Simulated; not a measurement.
# Pt_Li in LiF (Fm-3m), charge 0, part 2 of 2

Wanted: the geometry of Pt_Li at charge 0 in LiF (Fm-3m), and the states that it brings. We take a cell of 54 host atoms with 1 Li taken out and 1 Pt put in.

Plane-wave PAW DFT, PBEsol; relaxation and single points of a defect supercell.

So far: Starting point; Geometry, PBEsol.

### 3. Levels and charges at this geometry

Level of this step: plane-wave PAW DFT, PBEsol; single point of a neutral defect supercell on the structure relaxed with PBEsol; PAW set soft_1.

The relaxed structure is kept and the sampling changed to a 2×2×2 shifted mesh. This run also reports how far each state near the gap is spread, and the spin density at the nuclei.

The sampling is now a 2×2×2 shifted mesh.

q0_M1.point/input.yaml

```yaml
crystal:
  checkpoint: "../q0_M1.relax.run"
  host: checkpoint
basis:
  ecutwfc: 420
  xc_grid: 2
hamiltonian:
  xc: pbesol
  pseudopotentials: { kind: paw, paw: { folder: soft_1 }, xc_functional: pbe }
kpoints:
  mp_grid: { grid: [2, 2, 2], shift: [0.5, 0.5, 0.5] }
magnetization:
  spin_polarized: true
  initial_magnetization: 1
  spin_locking: { lock_magnetization: hard }
scf:
  occupations: { method: fermi_dirac, width: 0.01 }
  max_iter: 100
output:
  forces: true
  eigenvalues: true
  charged_corrections:
    epsilon: 2.09
    static_epsilon: 9.46
    defect_position: [0.666667, 0.666667, 0.333333]
  eigenstates: { localisation: true }
  populations: true
  efg: {}
checkpoint:
  read: "../q0_M1.relax.run"
  write: "../q0_M1.point.run"
  compress: false
  write_wavefunctions: false
  write_every: 100000
```

The run is started by

```
$ dft run input.yaml --threads 4 --pin off --max-ram 7536MiB --backend cpu --events-out ev --progress --plain --runs-dir out
```

Numbers of over 12 decimals in the logs are rounded to 6 here.

The log of the run:

```text
[...]
crystal.checkpoint: the structure is that of <dir>, a `relax` run, at its step 8: its result, under pbesol at a charge of 0 e; 54 atoms read, 0 with a starting moment; crystal.structure_sha256 for this input is
Pt: output.efg is read without spin–orbit coupling, which moves field gradients at and beside such atoms by some per cent and up to a factor of two; PAW files take it under magnetization.noncollinear and magnetization.spin_orbit
[...]
Crystal: 54 atoms, lattice volume = 434.138 Å³
Basis set: ecut = 420 eV, 8441 PW (Γ), exchange–correlation on 120×120×120 points (8 copies of the dense FFT grid, shifted against one another)
Bands: 197, of which v1, the nominal top of the filled ones, is band 143 counted from 1 (142 counted from 0)
Symmetry: 1 space group operations
[...]
k-points: 4 of 8 (time reversal used)
[...]
Stability of the state it starts from, as read at its close in the collinear treatment: not read negative (Ritz values of 1 − χ₀K, real part plus size of imaginary part, from 1.1 to 1.6, by its mixing steps under no symmetry); [...]
Starting moments: Σ|m| = 1 μB on 54 of 54 sites; this step starts from the density that it was given
[...]
iter 1 solved again at ethr=7.60e-7 eV; its pass at ethr=3.10e-3 eV (dr2=2.16e-3 eV) is discarded
[...]
SCF iter   6: F=-39350.121923 eV  HF=-39350.121923 eV  |F-HF|=4.82e-9  |Δ(HF+E_count)|=   1.93e-7  Δρ=1.36e-6 (↑1.34e-6 ↓1.36e-6)  dr2=2.05e-8  dr2_m=2.90e-10  M=1.000 μB ∫|m|=1.128 μB  ethr=3.51e-11  ⟨swp⟩=15.1  Hψ=7722  notcnv=0
SCF 1 converged in 6 iterations: F = -39350.121923 eV  dr2 = 2.05e-8
[...]
SCF converged after 6 iterations
[...]
Magnetization: 1.0000 μB (143.0000 up, 142.0000 down)
Absolute magnetization: 1.1291 μB (∫|ρ↑−ρ↓|, with the PAW one-centre terms)
[...]
Per-site moments (μB) at R_I (Å): [(0.00138865, 0.766946), (0.000276421, 0.804949), (-7.231471971861488e-6, 0.823747), [... 51 left out ...]
Free energy (F): -39350.121923 eV
[...]
Internal energy: -39350.121923 eV  (E = F + TS)
E sigma→0 (E₀):  -39350.121923 eV
Fermi energy:    6.834349 (↑ 7.361960, ↓ 6.834349) eV
[...]
--- Forces (eV/Å), atoms counted from 1 ---
  atom   1  Li     0.00079998    -0.00053150     0.00483171
  atom   2  F     -0.00758238    -0.00575153     0.00070578
  [... 18 atoms left out ...]
  atom  21  Li     0.00050782     0.00618921    -0.00017391
  [... 6 atoms left out ...]
  atom  28  F      0.00474993     0.02021328    -0.01891433
  [... 3 atoms left out ...]
  atom  32  F      0.02130198     0.03391613     0.02247707
  [... 1 atom left out ...]
  atom  34  F      0.01362534    -0.01612036    -0.00379718
  [... 2 atoms left out ...]
  atom  37  Li    -0.00012999     0.00380058    -0.00015653
  [... 6 atoms left out ...]
  atom  44  F     -0.01110155     0.01976147     0.00505280
  [... 1 atom left out ...]
  atom  46  F     -0.02250113    -0.03507119    -0.02268120
  [... 2 atoms left out ...]
  atom  49  Li    -0.00219465     0.00142788     0.00015053
  atom  50  F     -0.00555201    -0.01674575     0.01826035
  atom  51  Pt    -0.00122050    -0.00299458    -0.00030140
  [... 3 atoms left out ...]
  max |Σ_I F_I| component: 1.46e-7 eV/Å
--- PAW observables at the nuclei: V_zz in 10²¹ V/m², potentials from the cell's mean, atoms counted from 1 ---
  [... 40 lines on atoms farther from the defect left out ...]
  atom  21  Li V_zz =    +0.060860   η = 0.9745   by run symmetry: allowed
            electrostatic potential = -167.588944 V   contact ρ = 92.997188 e/Å³   contact ρ_s (e/Å³): all electrons -0.001602, valence -0.001600
  [... 12 lines on atoms farther from the defect left out ...]
  atom  28  F  V_zz =    +7.787065   η = 0.1145   by run symmetry: allowed
[...]
atom  32  F  V_zz =    -1.048359   η = 0.0115   by run symmetry: allowed
[...]
atom  34  F  V_zz =    +7.718413   η = 0.1170   by run symmetry: allowed
[...]
atom  37  Li V_zz =    +0.061086   η = 0.9611   by run symmetry: allowed
[...]
atom  44  F  V_zz =    +7.723082   η = 0.1172   by run symmetry: allowed
[...]
atom  46  F  V_zz =    -1.041271   η = 0.0115   by run symmetry: allowed
[...]
atom  49  Li V_zz =    -0.065065   η = 0.8883   by run symmetry: allowed
[...]
atom  50  F  V_zz =    +7.789980   η = 0.1142   by run symmetry: allowed
[...]
atom  51  Pt V_zz =   -38.292586   η = 0.0006   by run symmetry: allowed
[...]
--- Band table (eV; the first three rows and the last of 8) ---
[...]
[... further k-points left out ...]
--- Löwdin populations: 54 sites ---
  site symbol       q [e]    m [muB]
     0     Li      2.2202     0.0007
     1      F      7.7201     0.0002
  [... 18 atoms left out ...]
    20     Li      2.2285    -0.0007
  [... 6 atoms left out ...]
    27      F      7.6287     0.0559
  [... 3 atoms left out ...]
    31      F      7.7146    -0.0048
  [... 1 atom left out ...]
    33      F      7.6294     0.0565
  [... 2 atoms left out ...]
    36     Li      2.2285    -0.0007
  [... 6 atoms left out ...]
    43      F      7.6294     0.0565
  [... 1 atom left out ...]
    45      F      7.7145    -0.0048
  [... 2 atoms left out ...]
    48     Li      2.2285    -0.0007
    49      F      7.6287     0.0559
    50     Pt     17.5090     0.7866
  [... 3 atoms left out ...]
  spilling = 0.005698 (of n_electrons = 285.000000)
```

Wall time 55 s (4 threads of Arm Neoverse V1, shared host); peak memory 2.1 GiB.

Under PBEsol at a 2×2×2 shifted mesh the largest force component on this structure is 0.04 eV/Å.

States next to the filling edge at the first k-point, on the run's own zero (eigenstates.tsv). The participation number counts the atoms that a state is spread over, of 54; bands count from 0.

```
spin  band  energy (eV)  occupation  participation  largest share on  share
down   136        1.823        1.00           18.3               F32   0.12
down   137        1.837        1.00           11.8               F46   0.18
down   138        4.882        1.00            1.7              Pt51   0.77
down   139        5.096        1.00            1.6              Pt51   0.80
down   140        5.098        1.00            1.6              Pt51   0.80
down   141        6.360        1.00            1.8              Pt51   0.72
down   142        7.322        0.00            1.9              Pt51   0.71
down   143        8.749        0.00            6.8              Pt51   0.34
down   144       11.469        0.00           50.3                F6   0.04
down   145       11.856        0.00           24.1              Pt51   0.12
down   146       12.007        0.00           30.5              Pt51   0.09
  up   137        1.837        1.00           11.4               F46   0.18
  up   138        4.604        1.00            1.7              Pt51   0.77
  up   139        4.794        1.00            1.6              Pt51   0.80
  up   140        4.797        1.00            1.6              Pt51   0.80
  up   141        6.114        1.00            1.8              Pt51   0.73
  up   142        6.195        1.00            2.1              Pt51   0.68
  up   143        8.521        0.00            7.0              Pt51   0.33
  up   144       11.459        0.00           50.5                F6   0.04
  up   145       11.864        0.00           24.6              Pt51   0.12
  up   146       11.994        0.00           29.3              Pt51   0.09
  up   147       12.089        0.00           25.9              Pt51   0.10
```

Under PBEsol at the first k-point of a 2×2×2 shifted mesh, the highest filled state is spin down, spread over 2 of 54 atoms, and the lowest empty one, 0.96 eV above it, is spin down, spread over 2 of 54 atoms.

Valence electrons by atom (Löwdin), nearest atoms first, with the excess over far atoms of the same element, which can also hold differences between inequivalent host sites (the log counts sites from 0):

```
atom  distance from the centre (Å)  electrons  excess
Pt51                          0.00     17.509       -
 F28                          2.15      7.629  -0.092
 F50                          2.15      7.629  -0.092
 F34                          2.16      7.629  -0.091
 F44                          2.16      7.629  -0.091
 F32                          2.47      7.715  -0.006
 F46                          2.47      7.715  -0.006
Li37                          2.87      2.228   0.008
```

The largest moments in the atoms' spheres: Pt51 0.67, F34 0.05, F44 0.05, F28 0.05, F50 0.05, F46 -0.01 μB.

Isotropic hyperfine couplings from the contact spin densities (Fermi contact term with core polarisation, no dipolar part), the largest:

```
atom  isotope  distance from the centre (Å)  contact spin density (e/Å³)  A (MHz)
Pt51    195Pt                          0.00                        -18.3  -2648.6
 F34      19F                          2.16                        0.675    421.1
 F44      19F                          2.16                        0.675    420.9
 F28      19F                          2.15                        0.665    414.5
 F50      19F                          2.15                        0.664    414.3
 F46      19F                          2.47                       -0.110    -68.4
 F32      19F                          2.47                       -0.110    -68.3
 F38      19F                          4.47                      0.00574      3.6
 F22      19F                          4.48                      0.00571      3.6
 F18      19F                          4.48                      0.00542      3.4
```

From the caveats of place-levels on the PBEsol run of this state at a 2×2×2 shifted mesh, each cut to its opening words:

- charge 0 (1 μB): its alignment with the host at atomic sites is doubtful: the cell is too small to show whether the defect's potential has decayed: take a larger one

### 4. Results

| Quantity | Value |
| --- | --- |
| charge | 0 |
| total moment | 1.00 μB, locked in the input |
| energy gained in the first finished relaxation of this state as set up | 4.17 eV, from the randomly displaced start |
| largest displacement from the ideal sites | 0.47 Å |
| neighbours of Pt51 | F 2.15, F 2.15, F 2.16, F 2.16, F 2.47, F 2.47 Å |
| move of Pt51 off its site | 0.00 Å |
| highest filled state at the first k-point | spin down, spread over 2 of 54 atoms |
| lowest empty state at the first k-point | 0.96 eV above it, spin down, spread over 2 of 54 atoms |
| largest moment in an atom's sphere | 0.67 μB on Pt51 |
| largest contact hyperfine coupling | -2649 MHz (195Pt, Pt51) |

What this shows: At charge 0 the cell relaxes by 4.17 eV from its start (a figure that depends in part on that start) in its first finished relaxation; after the last one (PBEsol) atoms stand up to 0.47 Å from the ideal sites; at the first k-point the highest filled state is spread over 2 of 54 atoms and the lowest empty one lies 0.96 eV above it. place-levels (PBEsol) holds charge 0 at 1 μB, and puts (+1/0) at 4.19 eV and (0/−1) at 5.58 eV above the valence top, with a gap of 9.06 eV. The energy fell by 4.173 eV from the randomly displaced start; against the sites as typed, F46 ends farthest off, by 0.47 Å, once the mean shift is taken out. Keep in mind: the images are only 8.5 Å apart; PBEsol makes the gap too small and tends to spread out bound carriers; spin–orbit coupling, which can matter with heavy atoms, is left out.

[Logs are printed without paths, hosts, clocks, repeated set-up lines and the standing remarks that a program may print on its own settings, such as how far it seeks lower states.]

[Hosts, paths, dates, database ids (printed as entryN), source tags and the programs' standing remarks are cut or masked in the printed files.]

[A defect's name tells the site on which it was built; relaxed atoms can leave that site.]

[For some hosts the program warned that the k-mesh of the response run may be too coarse for force constants and the static dielectric constant; such warnings are not shown here.]
